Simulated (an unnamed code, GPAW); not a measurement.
**Accuracy in the optics of PbO2 (model structure)**

Aim: to see which settings the spectrum of PbO2 (model structure) depends on. The cell was made here by substitution or stacking, whether or not such a phase is known. The cell is first relaxed with the unnamed code.

Calculated with GPAW 26.7.0; DFT, PBE, plane-wave PAW (GPAW data sets), scalar-relativistic, RPA, optical limit.

Report form: the programs' logs are mostly left out.

### Step 1. The structure

The cell holds 3 atoms: 1 Pb and 2 O. Cell: a = 3.309 Å, b = 3.309 Å, c = 27.956 Å, α = 90.0°, β = 90.0°, γ = 60.0°. All Sn replaced by Pb in a single layer of SnO2. Vacuum lies along c. The height across the vacuum is the one that the program set for its solve, not the one typed.

### Step 2. Relaxation

Spectra hang on bond lengths, so the cell is first brought to its minimum.

This step: DFT, PBE, plane-wave PAW, default files, scalar-relativistic, relaxation (unnamed code).

input.yaml

```yaml
crystal:
  lattice:
    - [3.3093720308, -2.9e-09, 0.0]
    - [1.6546860179, 2.8660002478, 0.0]
    - [0.0, 0.0, 18.03074667]
  atoms:
    - { symbol: Pb, position: [0.3333333333, 0.3333333333, 0.5] }
    - { symbol: O, position: [0.0, 0.0, 0.44237743] }
    - { symbol: O, position: [0.6666666667, 0.6666666667, 0.55762257] }
  periodic: [true, true, false]
kpoints:
  mp_grid: { grid: [8, 8, 1] }
scf:
  occupations: { method: fermi_dirac, width: 0.05 }
hamiltonian:
  xc: pbe
output:
  forces: true
  stress: true
relax:
  f_tol: 0.02
  max_steps: 50
  cell: {}
```

Run with:

```sh
dft run input.yaml --threads 1 --pin off --max-ram 4096MiB --backend cpu --events-out ev --progress --plain --runs-dir out
```

It took 21 s on 1 thread of Arm Neoverse V1, shared host; peak memory 0.44 GiB.

With the open boundary the program solves in a cell lengthened to 28.0 Å along the normal; volumes below are of that cell.

The steps of the relaxation:

| step | energy less that of the first step (eV) | largest force component (eV/Å) | volume (Å³) |
| --- | --- | --- | --- |
| 1 | 0.0000 | 0.8318 | 265.15 |
| 2 | -0.1234 | 0.0346 | 279.37 |
| 3 | -0.1233 | 0.0228 | 281.21 |
| 4 | -0.1234 | 0.0028 | 281.12 |
| 5* | -0.1357 | 0.0017 | 281.12 |
| 6 | -0.1355 | 0.0004 | 282.06 |
| 7* | -0.1359 | 0.0004 | 282.06 |

Relaxation steps marked * repeat the geometry before them on a plane-wave basis chosen anew for their cell, so energy and pressure can jump there.

Forces are held to the 12 operations that the run works with; a distortion that breaks them can't arise in this run.

| cell as run | before | after | change |
| --- | --- | --- | --- |
| a (Å) | 3.309 | 3.413 | +3.1 % |
| b (Å) | 3.309 | 3.413 | +3.1 % |

The atoms that moved most (Å, along periodic axes as changes of fractional coordinates times the final cell, across vacuum about the mean position):

| atom | dx | dy | dz | length |
| --- | --- | --- | --- | --- |
| O3 | 0.000 | 0.000 | 0.023 | 0.023 |
| O2 | 0.000 | 0.000 | -0.023 | 0.023 |

Final coordinates:

```xyz
3
Lattice="3.4133 0.0000 0.0000 1.7066 2.9560 0.0000 0.0000 0.0000 27.9559" Properties=species:S:1:pos:R:3
Pb    1.7066    0.9853    9.0154
O     0.0000    0.0000    7.9534
O     3.4133    1.9707   10.0773
```

The relaxation ends with a largest force component of 4.0e-4 eV/Å.

### Step 3. Ground state

The self-consistent density comes first; it also tells whether there is a gap, which decides the occupations and the need for a Drude term.

This step: DFT, PBE, plane-wave PAW (GPAW data sets), scalar-relativistic, ground state (GPAW 26.7.0).

The cell differs from the one that the last finished run ended in (c 27.956 → 18.031 Å).

gs.py

```python
from ase import Atoms
from ase.dft.bandgap import bandgap
from gpaw import GPAW, PW, FermiDirac

atoms = Atoms(['Pb', 'O', 'O'],
              cell=[[3.413266840195, -0.000000003001, 0.000000000000],
                    [1.706633422697, 2.955975792004, 0.000000000000],
                    [0.000000000000, 0.000000000000, 18.030746670000]],
              scaled_positions=[[0.333333333333, 0.333333333333, 0.500000000000],
                                [0.000000000000, 1.000000000000, 0.441104703700],
                                [0.666666666667, 0.666666666667, 0.558895296300]],
              pbc=[True, True, False])
atoms.calc = GPAW(mode=PW(450), xc='PBE', kpts={'size': (8, 8, 1), 'gamma': True},
                  occupations=FermiDirac(0.05), maxiter=150, txt='gs.txt')
print('energy (eV)', atoms.get_potential_energy())
print('Fermi level (eV)', atoms.calc.get_fermi_level())
print('valence electrons', atoms.calc.get_number_of_electrons())
print('gap (eV)', bandgap(atoms.calc, output=None)[0])
print('direct gap (eV)', bandgap(atoms.calc, direct=True, output=None)[0])
atoms.calc.write('gs.gpw')
```

Run with:

```sh
OMP_NUM_THREADS=1 python gs.py
```

Numbers from this step:

* energy: -14.62 eV
* Fermi energy: -4.367 eV
* gap on the k-mesh: 1.281 eV
* direct gap on the mesh: 1.617 eV
* electrons: 26

There is a gap, 1.28 eV on this mesh (points off the mesh can give less), so no carriers' term is needed.

### Step 4. Bands for the response

At the fixed density, many empty bands are solved on the mesh of the response, since the spectrum sums over them.

This step: DFT, PBE, plane-wave PAW (GPAW data sets), scalar-relativistic, bands at fixed density (GPAW 26.7.0).

nscf.py

```python
from ase.dft.bandgap import bandgap
from gpaw import GPAW, FermiDirac

calc = GPAW('gs.gpw').fixed_density(kpts={'size': (24, 24, 1), 'gamma': True}, nbands=53, convergence={'bands': 47},
                                    occupations=FermiDirac(0.001), txt='nscf.txt')
print('gap (eV)', bandgap(calc, output=None)[0])
print('direct gap (eV)', bandgap(calc, direct=True, output=None)[0])
print('top band over the Fermi level (eV)', min(calc.get_eigenvalues(kpt=k)[46] for k in range(len(calc.get_ibz_k_points()))) - calc.get_fermi_level())
calc.write('full.gpw', mode='all')
```

Run with:

```sh
OMP_NUM_THREADS=1 python nscf.py
```

This step gave:

- gap on the k-mesh: 1.275 eV

### Step 5. Dielectric function, RPA

Local fields let the induced charge screen the field inside the cell, which as a rule lowers ε, most along directions where the density is uneven.

This step: DFT, PBE, plane-wave PAW (GPAW data sets), scalar-relativistic, RPA, optical limit (GPAW 26.7.0).

df.py

```python
from gpaw.response.df import DielectricFunction

df = DielectricFunction('full.gpw', frequencies={'type': 'nonlinear', 'domega0': 0.03, 'omega2': 8},
                        ecut=50,
                        eta=0.2,
                        nbands=47,
                        truncation='2D',
                        txt='df.txt')
for direction in ['x', 'z']:
    df.get_polarizability(xc='RPA', direction=direction, filename=f'df_{direction}.csv')
```

Run with:

```sh
OMP_NUM_THREADS=1 python df.py
```

Numbers from this step:

```
static polarisability along x : 2.013 Å
strongest absorbance peak     : 6.850 eV
peak absorbance               : 15.23 %
```

Values under the direct gap are tails of Lorentzian lines. Absorbance of the free sheet, E ∥ x against photon energy; read off at these points:

| photon energy (eV) | absorbance of the free sheet, E ∥ x (%) |
| --- | --- |
| 0.00 | 0 |
| 0.50 | 0.00809 |
| 1.00 | 0.0396 |
| 1.50 | 0.149 |
| 2.00 | 0.603 |
| 2.50 | 2.32 |
| 3.00 | 3.49 |
| 3.50 | 3.61 |
| 4.00 | 3.37 |
| 4.50 | 3.74 |
| 5.00 | 4.25 |
| 5.50 | 6.76 |
| 6.00 | 9.15 |
| 6.50 | 10.3 |
| 6.87 | 15.2 |
| 7.00 | 13.3 |
| 7.50 | 6.19 |
| 8.00 | 4.24 |
| 8.50 | 3.69 |
| 9.00 | 3.44 |
| 9.50 | 3.13 |
| 10.00 | 4.24 |
| 10.50 | 4.81 |
| 11.00 | 6.11 |
| 11.33 | 7.20 |
| 11.50 | 6.97 |
| 12.00 | 5.37 |
| 12.50 | 4.49 |
| 13.00 | 4.51 |
| 13.50 | 4.91 |
| 14.00 | 5.23 |
| 14.50 | 4.65 |
| 15.00 | 4.62 |
| 15.50 | 3.67 |
| 16.00 | 3.09 |
| 16.50 | 2.89 |
| 17.00 | 2.86 |
| 17.50 | 3.53 |
| 18.00 | 3.79 |
| 18.50 | 3.71 |
| 19.00 | 3.44 |
| 19.50 | 3.14 |
| 20.00 | 3.20 |
| 20.50 | 3.28 |
| 21.00 | 3.50 |
| 21.50 | 3.92 |

The most distinct maxima of the absorbance of the free sheet, E ∥ x lie at 6.87 and 11.33 eV, the highest at 6.87 eV. 

### Step 6. Fewer bands

Against step 5, at the same geometry, the band count changes.

How many empty bands does the window need?

Edit df.py of step 5 so:

```diff
@@ -5,6 +5,6 @@
                         eta=0.2,
-                        nbands=47,
+                        nbands=24,
                         truncation='2D',
                         txt='df.txt')
-for direction in ['x', 'z']:
+for direction in ['x']:
     df.get_polarizability(xc='RPA', direction=direction, filename=f'df_{direction}.csv')
```

Run with:

```sh
OMP_NUM_THREADS=1 python df.py
```

Read-outs, printed or worked out from the files:

```
static polarisability along x : 1.954 Å
```

The runs together. Absorbance of the free sheet against photon energy; read off at these points:

| photon energy (eV) | base run (%) | fewer bands (%) |
| --- | --- | --- |
| 0.00 | 0 | 0 |
| 0.50 | 0.00809 | 0.00809 |
| 1.00 | 0.0396 | 0.0396 |
| 1.50 | 0.149 | 0.149 |
| 2.00 | 0.603 | 0.602 |
| 2.50 | 2.32 | 2.32 |
| 3.00 | 3.49 | 3.49 |
| 3.50 | 3.61 | 3.61 |
| 4.00 | 3.37 | 3.38 |
| 4.50 | 3.74 | 3.74 |
| 5.00 | 4.25 | 4.26 |
| 5.50 | 6.76 | 6.77 |
| 6.00 | 9.15 | - |
| 6.50 | 10.3 | - |
| 6.87 | 15.2 | - |
| 7.00 | 13.3 | - |
| 7.50 | 6.19 | - |
| 8.00 | 4.24 | - |
| 8.50 | 3.69 | - |
| 9.00 | 3.44 | - |
| 9.50 | 3.13 | - |
| 10.00 | 4.24 | - |
| 10.50 | 4.81 | - |
| 11.00 | 6.11 | - |
| 11.33 | 7.20 | - |
| 11.50 | 6.97 | - |
| 12.00 | 5.37 | - |
| 12.50 | 4.49 | - |
| 13.00 | 4.51 | - |
| 13.50 | 4.91 | - |
| 14.00 | 5.23 | - |
| 14.50 | 4.65 | - |
| 15.00 | 4.62 | - |
| 15.50 | 3.67 | - |
| 16.00 | 3.09 | - |
| 16.50 | 2.89 | - |
| 17.00 | 2.86 | - |
| 17.50 | 3.53 | - |
| 18.00 | 3.79 | - |
| 18.50 | 3.71 | - |
| 19.00 | 3.44 | - |
| 19.50 | 3.14 | - |
| 20.00 | 3.20 | - |
| 20.50 | 3.28 | - |
| 21.00 | 3.50 | - |
| 21.50 | 3.92 | - |

The static polarisability goes from 2.01 to 1.95 Å.

### Step 7. Tetrahedron sum

Another way to do the sum over the zone.

Edit df.py of step 6 so:

```diff
@@ -5,4 +5,5 @@
                         eta=0.2,
-                        nbands=24,
+                        nbands=47,
                         truncation='2D',
+                        integrationmode='tetrahedron integration',
                         txt='df.txt')
```

Run with:

```sh
OMP_NUM_THREADS=1 python df.py
```

Read-outs, printed or worked out from the files:

| Quantity | Value |
| --- | --- |
| static polarisability along x | 2.146 Å |
| strongest absorbance peak | 6.893 eV |
| peak absorbance | 13.50 % |

The tetrahedron sum gives smoother curves; where it departs from the point sum, at least one of the two isn't converged on this mesh.

The runs together. Absorbance of the free sheet against photon energy; read off at these points:

| photon energy (eV) | base run (%) | tetrahedron sum (%) |
| --- | --- | --- |
| 0.00 | 0 | 0 |
| 0.50 | 0.00809 | 0.00827 |
| 1.00 | 0.0396 | 0.0397 |
| 1.50 | 0.149 | 0.138 |
| 2.00 | 0.603 | 0.562 |
| 2.50 | 2.32 | 2.02 |
| 3.00 | 3.49 | 3.88 |
| 3.50 | 3.61 | 4.41 |
| 4.00 | 3.37 | 4.39 |
| 4.50 | 3.74 | 4.78 |
| 5.00 | 4.25 | 5.07 |
| 5.50 | 6.76 | 6.94 |
| 6.00 | 9.15 | 9.93 |
| 6.50 | 10.3 | 10.5 |
| 6.87 | 15.2 | 13.5 |
| 7.00 | 13.3 | 12.8 |
| 7.50 | 6.19 | 6.92 |
| 8.00 | 4.24 | 4.49 |
| 8.50 | 3.69 | 3.59 |
| 9.00 | 3.44 | 3.29 |
| 9.50 | 3.13 | 3.01 |
| 10.00 | 4.24 | 4.12 |
| 10.50 | 4.81 | 5.05 |
| 11.00 | 6.11 | 7.08 |
| 11.25 | 7.07 | 7.94 |
| 11.33 | 7.20 | 7.94 |
| 11.50 | 6.97 | 7.28 |
| 12.00 | 5.37 | 5.55 |
| 12.50 | 4.49 | 4.59 |
| 13.00 | 4.51 | 4.71 |
| 13.50 | 4.91 | 4.85 |
| 14.00 | 5.23 | 5.29 |
| 14.50 | 4.65 | 4.32 |
| 15.00 | 4.62 | 4.39 |
| 15.50 | 3.67 | 3.58 |
| 16.00 | 3.09 | 2.93 |
| 16.50 | 2.89 | 2.94 |
| 17.00 | 2.86 | 2.99 |
| 17.50 | 3.53 | 3.63 |
| 18.00 | 3.79 | 3.51 |
| 18.50 | 3.71 | 3.76 |
| 19.00 | 3.44 | 3.92 |
| 19.50 | 3.14 | 3.32 |
| 20.00 | 3.20 | 3.39 |
| 20.50 | 3.28 | 3.42 |
| 21.00 | 3.50 | 3.52 |
| 21.50 | 3.92 | 3.68 |

The static polarisability goes from 2.01 to 2.15 Å and the strongest peak goes from 6.85 to 6.89 eV.

### Step 8. Local-field cutoff, 100 eV

The size of the dielectric matrix is changed.

df.py

```python
from gpaw.response.df import DielectricFunction

df = DielectricFunction('full.gpw', frequencies={'type': 'nonlinear', 'domega0': 0.03, 'omega2': 8},
                        ecut=100,
                        eta=0.2,
                        nbands=47,
                        truncation='2D',
                        txt='df.txt')
for direction in ['z']:
    df.get_polarizability(xc='RPA', direction=direction, filename=f'df_{direction}.csv')
```

Run with:

```sh
OMP_NUM_THREADS=1 python df.py
```

The Im polarisability per area has structure finer than the step of the table below, so its rows give means over 1 eV, whole bins alone (the curve runs from 0 to 21.8 eV). Peaks (eV: height): base run 16.7: 0.321, 18.3: 0.328; local-field cutoff, 100 eV 16.7: 0.315, 18.3: 0.325.

The runs together. Im polarisability per area against photon energy; means over each step:

| photon energy (eV) | base run (Å) | local-field cutoff, 100 eV (Å) |
| --- | --- | --- |
| 1 | 0.00143 | 0.00134 |
| 2 | 0.0112 | 0.0103 |
| 3 | 0.0229 | 0.0210 |
| 4 | 0.0151 | 0.0158 |
| 5 | 0.0137 | 0.0133 |
| 6 | 0.0136 | 0.0130 |
| 7 | 0.0393 | 0.0364 |
| 8 | 0.0806 | 0.0776 |
| 9 | 0.0936 | 0.0958 |
| 10 | 0.0828 | 0.0842 |
| 11 | 0.0777 | 0.0788 |
| 12 | 0.102 | 0.104 |
| 13 | 0.106 | 0.108 |
| 14 | 0.0964 | 0.0960 |
| 15 | 0.136 | 0.133 |
| 16 | 0.245 | 0.237 |
| 17 | 0.285 | 0.282 |
| 18 | 0.275 | 0.272 |
| 19 | 0.301 | 0.299 |
| 20 | 0.302 | 0.299 |
| 21 | 0.289 | 0.285 |

### Step 9. Coarser mesh, 18×18×1

A change of the response mesh tests the sum over the zone.

This step: DFT, PBE, plane-wave PAW (GPAW data sets), scalar-relativistic, bands at fixed density (GPAW 26.7.0).

Edit nscf.py of step 4 so:

```diff
@@ -3,3 +3,3 @@
 
-calc = GPAW('gs.gpw').fixed_density(kpts={'size': (24, 24, 1), 'gamma': True}, nbands=53, convergence={'bands': 47},
+calc = GPAW('gs.gpw').fixed_density(kpts={'size': (18, 18, 1), 'gamma': True}, nbands=53, convergence={'bands': 47},
                                     occupations=FermiDirac(0.001), txt='nscf.txt')
```

Run with:

```sh
OMP_NUM_THREADS=1 python nscf.py
```

Read-outs, printed or worked out from the files:

| Quantity | Value |
| --- | --- |
| gap on the k-mesh | 1.277 eV |

### Step 10. Dielectric function on the coarser mesh, 18×18×1

The spectrum is a sum over the zone, so the mesh is the first thing to converge.

This step: DFT, PBE, plane-wave PAW (GPAW data sets), scalar-relativistic, RPA, optical limit (GPAW 26.7.0).

df.py

```python
from gpaw.response.df import DielectricFunction

df = DielectricFunction('full.gpw', frequencies={'type': 'nonlinear', 'domega0': 0.03, 'omega2': 8},
                        ecut=50,
                        eta=0.2,
                        nbands=47,
                        truncation='2D',
                        txt='df.txt')
for direction in ['x']:
    df.get_polarizability(xc='RPA', direction=direction, filename=f'df_{direction}.csv')
```

Run with:

```sh
OMP_NUM_THREADS=1 python df.py
```

Read-outs, printed or worked out from the files:

```
static polarisability along x : 2.012 Å
strongest absorbance peak     : 6.858 eV
peak absorbance               : 15.37 %
```

The runs together. The absorbance of the free sheet by photon energy; read off at these points:

| photon energy (eV) | base run (%) | dielectric function on the coarser mesh, 18×18×1 (%) |
| --- | --- | --- |
| 0.00 | 0 | 0 |
| 0.50 | 0.00809 | 0.00809 |
| 1.00 | 0.0396 | 0.0396 |
| 1.50 | 0.149 | 0.149 |
| 2.00 | 0.603 | 0.604 |
| 2.50 | 2.32 | 2.29 |
| 3.00 | 3.49 | 3.69 |
| 3.50 | 3.61 | 3.77 |
| 4.00 | 3.37 | 3.43 |
| 4.50 | 3.74 | 3.82 |
| 5.00 | 4.25 | 4.41 |
| 5.50 | 6.76 | 6.93 |
| 6.00 | 9.15 | 9.05 |
| 6.50 | 10.3 | 10.4 |
| 6.87 | 15.2 | 15.3 |
| 7.00 | 13.3 | 13.2 |
| 7.50 | 6.19 | 5.96 |
| 8.00 | 4.24 | 4.11 |
| 8.50 | 3.69 | 3.56 |
| 9.00 | 3.44 | 3.49 |
| 9.50 | 3.13 | 3.07 |
| 10.00 | 4.24 | 4.23 |
| 10.50 | 4.81 | 4.87 |
| 11.00 | 6.11 | 6.14 |
| 11.33 | 7.20 | 7.17 |
| 11.40 | 7.18 | 7.25 |
| 11.50 | 6.97 | 7.06 |
| 12.00 | 5.37 | 5.40 |
| 12.50 | 4.49 | 4.53 |
| 13.00 | 4.51 | 4.50 |
| 13.50 | 4.91 | 4.88 |
| 14.00 | 5.23 | 5.26 |
| 14.50 | 4.65 | 4.62 |
| 15.00 | 4.62 | 4.67 |
| 15.50 | 3.67 | 3.69 |
| 16.00 | 3.09 | 3.05 |
| 16.50 | 2.89 | 2.85 |
| 17.00 | 2.86 | 2.97 |
| 17.50 | 3.53 | 3.50 |
| 18.00 | 3.79 | 3.73 |
| 18.50 | 3.71 | 3.74 |
| 19.00 | 3.44 | 3.39 |
| 19.50 | 3.14 | 3.17 |
| 20.00 | 3.20 | 3.17 |
| 20.50 | 3.28 | 3.29 |
| 21.00 | 3.50 | 3.51 |
| 21.50 | 3.92 | 3.94 |

The static polarisability stays at 2.01 Å and the strongest peak hardly moves (6.850 to 6.858 eV).

### Step 11. The ladder

Missteps, static runs and runs along another axis are left out of this table.

Results by setting:

| no. | run | static polarisability along x (Å) |
| --- | --- | --- |
| 1 | dielectric function, RPA | 2.013 |
| 2 | fewer bands | 1.954 |
| 3 | tetrahedron sum | 2.146 |
| 4 | dielectric function on the coarser mesh, 18×18×1 | 2.012 |

### Step 12. What came out

| Property | Result |
| --- | --- |
| static polarisability along x | 2.01 Å |
| strongest absorbance peak | 6.85 eV |
| peak absorbance | 15.2 % |

**Reading.** The static polarisability moves most in “tetrahedron sum” (+7 %) and “fewer bands” (-3 %). It changes by under 1 % in “dielectric function on the coarser mesh, 18×18×1”. In the base run the highest peak of the absorbance is 15.2 % of normally incident light, at 6.85 eV (E ∥ x, up to 22 eV). Across the runs of step 11 the static polarisability along x runs from 1.95 Å (fewer bands) to 2.15 Å (tetrahedron sum). Excitons and phonon-assisted transitions are missing; PBE gaps are as a rule too small, which pulls the onset down and the polarisability up, while the missing spin-orbit coupling works the other way with such heavy atoms. Spin-orbit coupling is left out although heavy atoms are present. The sum runs over mesh points, so small or evenly spaced maxima can still be ripples of the mesh. The curves end at 22 eV, about where the summed bands run out. GPAW gives the polarisability directly, with the Coulomb interaction cut off across the sheet. In this version of GPAW the matrix elements of the optical limit are incomplete, which can lower ε − 1 by up to a tenth where first-row anions or d states rule, and shift it by more in d metals.

[Machine, clock and banner lines and Python warnings are left out of the logs.]

[Logs are printed without paths, hosts, clocks, repeated set-up lines and the standing remarks that a program may print on its own settings, such as how far it seeks lower states.]

[Hosts, paths, dates, database ids (printed as entryN), source tags and the programs' standing remarks are cut or masked in the printed files.]
